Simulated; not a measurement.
# Charge state 0 of V_C in SiC (F-43m)

One charge state (0) of a vacancy in SiC (F-43m), run in a cell of 96 host atoms with 1 C taken out.

Calculated with an electronic-structure code; plane-wave PAW DFT, r2SCAN; relaxation and single points of a defect supercell.

**1. The starting structure**

The cell holds 95 atoms: 48 Si and 47 C. Its edges and angles: a = 9.242 Å, b = 12.322 Å, c = 12.322 Å, α = 60.0°, β = 60.0°, γ = 60.0°. It derives from SiC (space group F-43m). Nearest the centre at fractional (0.417, 0.562, 0.562): Si84 at 1.89 Å, Si54 at 1.89 Å, Si60 at 1.89 Å, Si53 at 1.89 Å, C77 at 3.08 Å, C85 at 3.08 Å, C48 at 3.08 Å, C46 at 3.08 Å.

The host's dielectric constants go in as inputs: 7.06 for the electrons alone, 10.43 with the ions, computed on the host (DFPT, PBEsol, on the r2SCAN cell), and a cell off the functional's own equilibrium shifts the ionic part.

The cell's shortest repeat is 9.2 Å.

**2. Relaxing the atoms, r2SCAN**

Random displacements of about 0.05 Å break the site symmetry at the start, so that the relaxation can reach a distorted minimum if there is one. Forces are taken at one point at (¼, ¼, ¼).

A first try with fixed occupations did not converge (100 cycles in all, 2.1 min). This run has a Fermi–Dirac width of 0.01 eV.

Contents of q0.relax_smeared/input.yaml:

```yaml
crystal:
  lattice:
    - [0.0, 2.17829624, 2.17829624]
    - [2.17829624, 0.0, 2.17829624]
    - [2.17829624, 2.17829624, 0.0]
  atoms:
    - { symbol: Si, position: [0.0, 0.0, 0.0] }
    - { symbol: C, position: [0.25, 0.25, 0.25] }
  supercell: [3, 4, 4]
  defects: [{ vacancy: 53 }]
basis:
  ecutwfc: 500
  xc_grid: 2
hamiltonian:
  xc: r2scan
  pseudopotentials: { kind: paw, paw: { folder: soft_1 } }
kpoints:
  mp_grid: { grid: [1, 1, 1], shift: [0.25, 0.25, 0.25] }
scf:
  occupations: { method: fermi_dirac, width: 0.01 }
  max_iter: 100
output:
  forces: true
  charged_corrections: { epsilon: 7.06, static_epsilon: 10.43 }
relax:
  f_tol: 0.02
  max_steps: 80
  random_displacement: { amplitude: 0.05, seed: 7932 }
checkpoint:
  write: "../q0.relax_smeared.run"
  compress: false
  write_wavefunctions: true
  write_every: 100000
```

On the command line:

```bash
$ dft run input.yaml --threads 4 --pin off --max-ram 15073MiB --backend cpu --events-out ev --progress --plain --runs-dir out
```

Numbers of over 12 decimals in the logs are rounded to 6 here.

The program printed:

```text
[... repeated set-up lines and file paths are left out, and long positions are rounded to six places ...]
Engine: dft, aarch64-unknown-linux-gnu
Pseudopotentials: kind: paw
Pseudopotential: Si, paw, valence charge 4, recommended cutoff 500 eV (meta_gga), soft_1/Si.paw
Pseudopotential: C, paw, valence charge 4, recommended cutoff 500 eV (meta_gga), soft_1/C.paw
Functional definition: r2SCAN
  parameter k0 = 0.174
  parameter k1 = 0.065
  parameter a1 = 4.9479
  exchange = r2scan_x(k0 = k0, k1 = k1, a1 = a1)
  correlation = r2scan_c
Crystal: 95 atoms, lattice volume = 992.252 Å³
Basis set: ecut = 500 eV, 25191 PW (Γ), exchange–correlation on 144×180×180 points (8 copies of the dense FFT grid, shifted against one another)
Bands: 285, of which v1, the nominal top of the filled ones, is band 190 counted from 1 (189 counted from 0)
Symmetry: 1 space group operations
k-points: 1
Non-local potential: Si, projectors of the file, l = 0: 2, l = 1: 2, l = 2: 1
Non-local potential: C, projectors of the file, l = 0: 2, l = 1: 2, l = 2: 1
PAW form: soft (Blöchl's): semilocal exchange-correlation on the pseudo side does not see the compensation charge
PAW frozen core: Si, regenerated for the run's functional (the file was generated under x = pbe(κ = 0.804, μ = 0.219515), c = pbe(β = 0.066725))
PAW frozen core: C, regenerated for the run's functional (the file was generated under x = pbe(κ = 0.804, μ = 0.219515), c = pbe(β = 0.066725))
PAW one-centre angular grid: Si, 302 points (default); XC on 160 Gauss nodes
PAW one-centre angular grid: C, 302 points (default); XC on 219 of its mesh's 2255 points in the sphere
Initial density: superposition of atomic densities (chi_scale 0.1, normalization cell, long waves kept (reshape's long-wave potential 0.10 eV rms))
Initial wavefunctions: pseudopotential atomic-orbital guess
Functional: x = r2scan, c = r2scan; τ floored in thin density (d = 2e-4 eV/Å³)
SCF iter   1: F=—  HF=-42575.558487 eV  |F-HF|=—  |Δ(HF+E_count)|=         —  Δρ=1.32e-1  dr2=2.17e2  dr2_τ=2.43e1  ethr=3.10e-3  ⟨swp⟩=6.0  Hψ=1314  notcnv=0  defer=57
preconditioner: auto → Resta (q_TF=auto, 2.325 Å⁻¹)  ε∞=3.9  [insulator: Δε(μ)=0.195 eV  Ē_g=13.406 eV  σ=0.010 eV  W_gap=1.00  n_scr=206 (ndim 8)  ℏωp=23.0 eV  f_vac=0.000  D(μ)=0.02/eV (n_scr^D=0)  ε∞_Penn≈3.9]
SCF iter   2: F=—  HF=-42521.964066 eV  |F-HF|=—  |Δ(HF+E_count)|=    5.36e1  Δρ=4.93e-2  dr2=2.37e1  dr2_τ=2.39e0  ethr=3.10e-3  ⟨swp⟩=4.0  Hψ=528  notcnv=0  defer=90
SCF iter   3: F=—  HF=-42523.172857 eV  |F-HF|=—  |Δ(HF+E_count)|=    1.21e0  Δρ=1.96e-2  dr2=4.68e0  dr2_τ=8.44e-2  ethr=3.10e-3  ⟨swp⟩=3.0  Hψ=492  notcnv=0  defer=84
SCF iter   4: F=—  HF=-42523.769803 eV  |F-HF|=—  |Δ(HF+E_count)|=   5.97e-1  Δρ=9.37e-3  dr2=2.83e0  dr2_τ=3.78e-2  ethr=1.23e-3  ⟨swp⟩=5.0  Hψ=319  notcnv=0  defer=84
SCF iter   5: F=—  HF=-42523.526802 eV  |F-HF|=—  |Δ(HF+E_count)|=   2.43e-1  Δρ=3.44e-3  dr2=4.26e-1  dr2_τ=2.78e-3  ethr=7.44e-4  ⟨swp⟩=3.0  Hψ=348  notcnv=0  defer=84
SCF iter   6: F=—  HF=-42523.504182 eV  |F-HF|=—  |Δ(HF+E_count)|=   2.26e-2  Δρ=2.39e-3  dr2=1.44e-1  dr2_τ=1.55e-3  ethr=1.12e-4  ⟨swp⟩=3.0  Hψ=215  notcnv=0  defer=84
SCF iter   7: F=—  HF=-42523.509817 eV  |F-HF|=—  |Δ(HF+E_count)|=   5.63e-3  Δρ=1.56e-3  dr2=1.56e-1  dr2_τ=5.11e-4  ethr=3.80e-5  ⟨swp⟩=4.0  Hψ=258  notcnv=0  defer=84
SCF iter   8: F=—  HF=-42523.501694 eV  |F-HF|=—  |Δ(HF+E_count)|=   8.12e-3  Δρ=7.55e-4  dr2=1.32e-2  dr2_τ=1.77e-4  ethr=3.80e-5  ⟨swp⟩=3.0  Hψ=214  notcnv=0  defer=84
SCF iter   9: F=—  HF=-42523.501231 eV  |F-HF|=—  |Δ(HF+E_count)|=   4.64e-4  Δρ=4.31e-4  dr2=5.72e-3  dr2_τ=1.22e-5  ethr=3.48e-6  ⟨swp⟩=2.0  Hψ=311  notcnv=0  defer=84
SCF iter  10: F=—  HF=-42523.500204 eV  |F-HF|=—  |Δ(HF+E_count)|=   1.03e-3  Δρ=1.57e-4  dr2=6.68e-4  dr2_τ=3.55e-6  ethr=1.50e-6  ⟨swp⟩=1.0  Hψ=285  notcnv=0  defer=84
SCF iter  11: F=—  HF=-42523.500179 eV  |F-HF|=—  |Δ(HF+E_count)|=   2.40e-5  Δρ=4.48e-5  dr2=5.59e-5  dr2_τ=2.89e-7  ethr=1.76e-7  ⟨swp⟩=2.0  Hψ=345  notcnv=0  defer=84
SCF iter  12: F=-42523.500179 eV  HF=-42523.500180 eV  |F-HF|=1.65e-6  |Δ(HF+E_count)|=   7.41e-7  Δρ=1.32e-5  dr2=3.13e-6  dr2_τ=8.94e-8  ethr=2.63e-9  ⟨swp⟩=3.0  Hψ=849  notcnv=0
SCF 1 converged in 12 iterations: F = -42523.500179 eV  dr2 = 3.13e-6
  greatest PAW one-centre occupation: 0.666 electrons in one spin orbital (limit 2), on the C atom at site 5 (counted from 0), in its partial waves of l = 0
relax step   1: F+E_penalty+E_count = -42523.50017858 eV  Δ(F+E_penalty+E_count) = +0.000e0 eV  max|allowed force component| = 2.238e0 eV/Å  Δτ_max = 0.0000 Å  (12 SCF iters, dr2 threshold 1.00e-5 eV, accepted)
[... the SCF cycles and remarks between the steps are left out from here to the last step ...]
relax step   2: F+E_penalty+E_count = -42525.83316667 eV  Δ(F+E_penalty+E_count) = -2.333e0 eV  max|allowed force component| = 1.470e0 eV/Å  Δτ_max = 0.0980 Å  (7 SCF iters, dr2 threshold 1.00e-4 eV, accepted)
relax step   3: F+E_penalty+E_count = -42526.61355271 eV  Δ(F+E_penalty+E_count) = -7.804e-1 eV  max|allowed force component| = 3.223e-1 eV/Å  Δτ_max = 0.0693 Å  (6 SCF iters, dr2 threshold 1.00e-4 eV, accepted)
relax step   4: F+E_penalty+E_count = -42526.65979704 eV  Δ(F+E_penalty+E_count) = -4.624e-2 eV  max|allowed force component| = 3.336e-1 eV/Å  Δτ_max = 0.0373 Å  (6 SCF iters, dr2 threshold 6.49e-6 eV, accepted)
relax step   5: F+E_penalty+E_count = -42526.72638264 eV  Δ(F+E_penalty+E_count) = -6.659e-2 eV  max|allowed force component| = 6.933e-1 eV/Å  Δτ_max = 0.1923 Å  (6 SCF iters, dr2 threshold 6.96e-6 eV, accepted)
relax step   6: F+E_penalty+E_count = -42526.84010935 eV  Δ(F+E_penalty+E_count) = -1.137e-1 eV  max|allowed force component| = 6.249e-1 eV/Å  Δτ_max = 0.0872 Å  (5 SCF iters, dr2 threshold 1.00e-4 eV, accepted)
relax step   7: F+E_penalty+E_count = -42526.91188342 eV  Δ(F+E_penalty+E_count) = -7.177e-2 eV  max|allowed force component| = 8.592e-1 eV/Å  Δτ_max = 0.2000 Å  (6 SCF iters, dr2 threshold 1.00e-4 eV, accepted)
relax step   8: F+E_penalty+E_count = -42527.04114253 eV  Δ(F+E_penalty+E_count) = -1.293e-1 eV  max|allowed force component| = 2.540e-1 eV/Å  Δτ_max = 0.0758 Å  (5 SCF iters, dr2 threshold 1.00e-4 eV, accepted)
relax step   9: F+E_penalty+E_count = -42526.95820142 eV  Δ(F+E_penalty+E_count) = +8.294e-2 eV  max|allowed force component| = 6.014e-1 eV/Å  Δτ_max = 0.1149 Å  (5 SCF iters, dr2 threshold 5.64e-6 eV, rejected (line search))
relax step  10: F+E_penalty+E_count = -42527.06986069 eV  Δ(F+E_penalty+E_count) = -2.872e-2 eV  max|allowed force component| = 9.074e-2 eV/Å  Δτ_max = 0.0559 Å  (7 SCF iters, accepted)
relax step  11: F+E_penalty+E_count = -42527.07517414 eV  Δ(F+E_penalty+E_count) = -5.313e-3 eV  max|allowed force component| = 7.401e-2 eV/Å  Δτ_max = 0.0316 Å  (5 SCF iters, dr2 threshold 7.19e-7 eV, accepted)
relax step  12: F+E_penalty+E_count = -42527.07643169 eV  Δ(F+E_penalty+E_count) = -1.258e-3 eV  max|allowed force component| = 2.550e-2 eV/Å  Δτ_max = 0.0094 Å  (4 SCF iters, dr2 threshold 6.99e-7 eV, accepted)
relax step  13: F+E_penalty+E_count = -42527.07656938 eV  Δ(F+E_penalty+E_count) = -1.377e-4 eV  max|allowed force component| = 2.144e-2 eV/Å  Δτ_max = 0.0051 Å  (5 SCF iters, accepted)
SCF iter   1: F=—  HF=-42527.077392 eV  |F-HF|=—  |Δ(HF+E_count)|=         —  Δρ=8.84e-5  dr2=8.21e-5  dr2_τ=6.86e-5  ethr=2.03e-7  ⟨swp⟩=4.0  Hψ=651  notcnv=0  defer=90
SCF iter   2: F=—  HF=-42527.076649 eV  |F-HF|=—  |Δ(HF+E_count)|=   7.43e-4  Δρ=4.68e-5  dr2=2.01e-5  dr2_τ=1.79e-7  ethr=2.16e-8  ⟨swp⟩=3.0  Hψ=492  notcnv=0  defer=90
SCF iter   3: F=—  HF=-42527.076645 eV  |F-HF|=—  |Δ(HF+E_count)|=   3.77e-6  Δρ=7.86e-6  dr2=4.13e-7  dr2_τ=5.86e-8  ethr=5.28e-9  ⟨swp⟩=2.0  Hψ=359  notcnv=0  defer=90
SCF iter   4: F=-42527.076645 eV  HF=-42527.076645 eV  |F-HF|=1.58e-8  |Δ(HF+E_count)|=   1.52e-7  Δρ=2.23e-6  dr2=3.32e-8  dr2_τ=1.49e-9  ethr=2.63e-11  ⟨swp⟩=5.0  Hψ=959  notcnv=0
SCF 14 converged in 4 iterations: F = -42527.076645 eV  dr2 = 3.32e-8
relax step  14: F+E_penalty+E_count = -42527.07664516 eV  Δ(F+E_penalty+E_count) = -7.579e-5 eV  max|allowed force component| = 9.006e-3 eV/Å  Δτ_max = 0.0021 Å  (4 SCF iters, accepted)
NSCF: frozen V_eff on 1 k-points
the band table was solved once a step of the walk had ended and its energy, with any forces and stress, was formed, with the checks that follow a solve (1334 applications of the Hamiltonian). They found nothing against the state; [...]
iter 1 solved again at ethr=8.77e-12 eV; its pass at ethr=3.10e-3 eV (dr2=3.33e-8 eV) is discarded
SCF iter   1: F=—  HF=-42527.076645 eV  |F-HF|=—  |Δ(HF+E_count)|=         —  Δρ=2.23e-6  dr2=3.32e-8  dr2_τ=1.49e-9  ethr=8.77e-12  ⟨swp⟩=1.0  Hψ=792  notcnv=0
SCF iter   2: F=-42527.076645 eV  HF=-42527.076645 eV  |F-HF|=7.83e-9  |Δ(HF+E_count)|=   1.24e-8  Δρ=1.38e-6  dr2=1.24e-8  dr2_τ=2.54e-10  ethr=8.75e-12  ⟨swp⟩=3.0  Hψ=622  notcnv=0
SCF 15 converged in 2 iterations: F = -42527.076645 eV  dr2 = 1.24e-8
NSCF: frozen V_eff on 1 k-points
the band table was solved once a step of the walk had ended and its energy, with any forces and stress, was formed, with the checks that follow a solve (892 applications of the Hamiltonian). They found nothing against the state; [...]
SCF converged after 2 iterations
Free energy (F): -42527.076645 eV
Harris-Foulkes:  -42527.076645 eV  (|F-HF|=7.83e-9)
Internal energy: -42527.076645 eV  (E = F + TS)
E sigma→0 (E₀):  -42527.076645 eV
Fermi energy:    10.968179 eV
--- Per-component energies (eV) ---
  E_band       = 1192.656672
  E_kinetic    = 6321.650567
  E_local      = -4611.832123  (includes V_loc(G=0)·N_el)
  E_nonlocal   = 2086.706994
  E_hartree    = 1580.832511
  E_xc         = -4816.757773
  E_vxc        = -5583.134586  (∫ρ·V_xc dr)
  E_paw        = -29654.008521  (= ΣΔE_a)
  E_vpaw       = -441.827797  (= ΣTr[D̂ρ^β])
  E_aug_tail   = 0.000703  (compensation charges beyond the density's cutoff)
  E_vtau       = 259.427909  (kinetic-family band-sum trace: ∫τ·v_τ [+ j·A + Jᵃ·Aᵃ] dr)
  E_ewald      = -13428.835842
  E_core_change = -4.833161  (= ΣΔE_core)
  E_smearing   = -0.000000  (= −TS)
  E_closure    = 0.000000  (closes the sum)
  Σ components = -42527.076645   (vs F -42527.076645, Δ=0.00e0)
--- Forces (eV/Å), atoms counted from 1 ---
  atom   1  Si     0.00048788     0.00021217     0.00017681
  atom   2  C      0.00029422    -0.00067099    -0.00073734
  [... 43 atoms left out ...]
  atom  46  C     -0.00259948    -0.00032789    -0.00210988
  [... 5 atoms left out ...]
  atom  52  C     -0.00088727    -0.00109663     0.00006429
  atom  53  Si    -0.00193876     0.00037455    -0.00065337
  atom  54  Si     0.00251319    -0.00905290    -0.00783186
  [... 4 atoms left out ...]
  atom  59  C      0.00162215    -0.00057621     0.00065451
  atom  60  Si     0.00213242    -0.00025165    -0.00122099
  [... 16 atoms left out ...]
  atom  77  C     -0.00008187     0.00051601    -0.00111887
  [... 5 atoms left out ...]
  atom  83  C     -0.00115506    -0.00066750     0.00067696
  atom  84  Si     0.00034804    -0.00271948     0.00104215
  atom  85  C      0.00086122     0.00111154    -0.00076393
  [... 10 atoms left out ...]
  max |Σ_I F_I| component: 1.11e-2 eV/Å
--- Band table (eV) ---
  k-point 0: bands = ["-6.7628", "-5.9399", "-5.6946", "-5.6690", [... 277 left out ...] "17.8587", "17.8852", "17.9263", "17.9286"]
--- Relaxed structure (14 steps of the walk, 13 accepted, 0 SCFs on fresh bases) ---
  F+E_penalty+E_count = -42527.07664516 eV   max|allowed force component| = 9.006e-3 eV/Å
  atoms:
    - { symbol: Si, position: [-0.000471, 0.000632, 0.000252] }
    - { symbol: C, position: [0.082642, 0.063257, 0.062875] }
    [... 43 atoms left out ...]
    - { symbol: C, position: [0.419714, 0.308442, 0.561549] }
    [... 5 atoms left out ...]
    - { symbol: C, position: [0.419714, 0.561935, 0.308044] }
    - { symbol: Si, position: [0.358110, 0.492796, 0.492397] }
    - { symbol: Si, position: [0.322999, 0.520477, 0.744869] }
    [... 4 atoms left out ...]
    - { symbol: C, position: [0.415060, 0.804376, 0.323160] }
    - { symbol: Si, position: [0.322935, 0.745247, 0.520096] }
    [... 16 atoms left out ...]
    - { symbol: C, position: [0.754090, 0.307607, 0.561483] }
    [... 5 atoms left out ...]
    - { symbol: C, position: [0.754077, 0.561866, 0.307235] }
    - { symbol: Si, position: [0.662711, 0.492399, 0.492037] }
    - { symbol: C, position: [0.742369, 0.561500, 0.561113] }
    [... 10 atoms left out ...]
```

Elapsed: 4.1 min, on 4 threads of Arm Neoverse V2, shared host; peak memory 2.5 GiB.

Step by step:

```
step  energy less that of the first step (eV)  largest force component (eV/Å)
   1                                   0.0000                          2.2382
   2                                  -2.3330                          1.4701
   3                                  -3.1134                          0.3223
   4                                  -3.1596                          0.3336
   5                                  -3.2262                          0.6933
   6                                  -3.3399                          0.6249
   7                                  -3.4117                          0.8592
   8                                  -3.5410                          0.2540
   9                                  -3.4580                          0.6014
  10                                  -3.5697                          0.0907
  11                                  -3.5750                          0.0740
  12                                  -3.5763                          0.0255
  13                                  -3.5764                          0.0214
  14                                  -3.5765                          0.0090
```

Relaxation step 9 was tried and not accepted.

The atoms that moved most (Å, from the sites as typed, ahead of the random displacement, the mean shift of all atoms taken out):

```
atom      dx      dy      dz  length
Si60   0.130   0.109  -0.111   0.203
Si54   0.130  -0.111   0.109   0.203
Si84  -0.139  -0.094  -0.094   0.192
Si53  -0.133   0.097   0.097   0.191
 C48   0.019  -0.083   0.084   0.120
 C59   0.018   0.084  -0.083   0.120
 C85  -0.024  -0.060  -0.060   0.089
 C22  -0.019   0.060   0.060   0.087
```

The largest force component ends at 0.0090 eV/Å, within the tolerance of 0.02 eV/Å. The energy fell by 3.58 eV, counted from the randomly displaced start.

Neighbours of the ideal centre at the end:

```
atom  distance (Å)
Si54         1.846
Si60         1.849
Si53         1.858
Si84         1.866
 C48         2.960
 C59         2.965
 C85         2.995
 C22         2.996
```

(Continued in part 2 of 2.)

[Logs are printed without paths, hosts, clocks, repeated set-up lines and the standing remarks that a program may print on its own settings, such as how far it seeks lower states.]

[Hosts, paths, dates, database ids (printed as entryN), source tags and the programs' standing remarks are cut or masked in the printed files.]

[A defect's name tells the site on which it was built; relaxed atoms can leave that site.]

[For some hosts the program warned that the k-mesh of the response run may be too coarse for force constants and the static dielectric constant; such warnings are not shown here.]
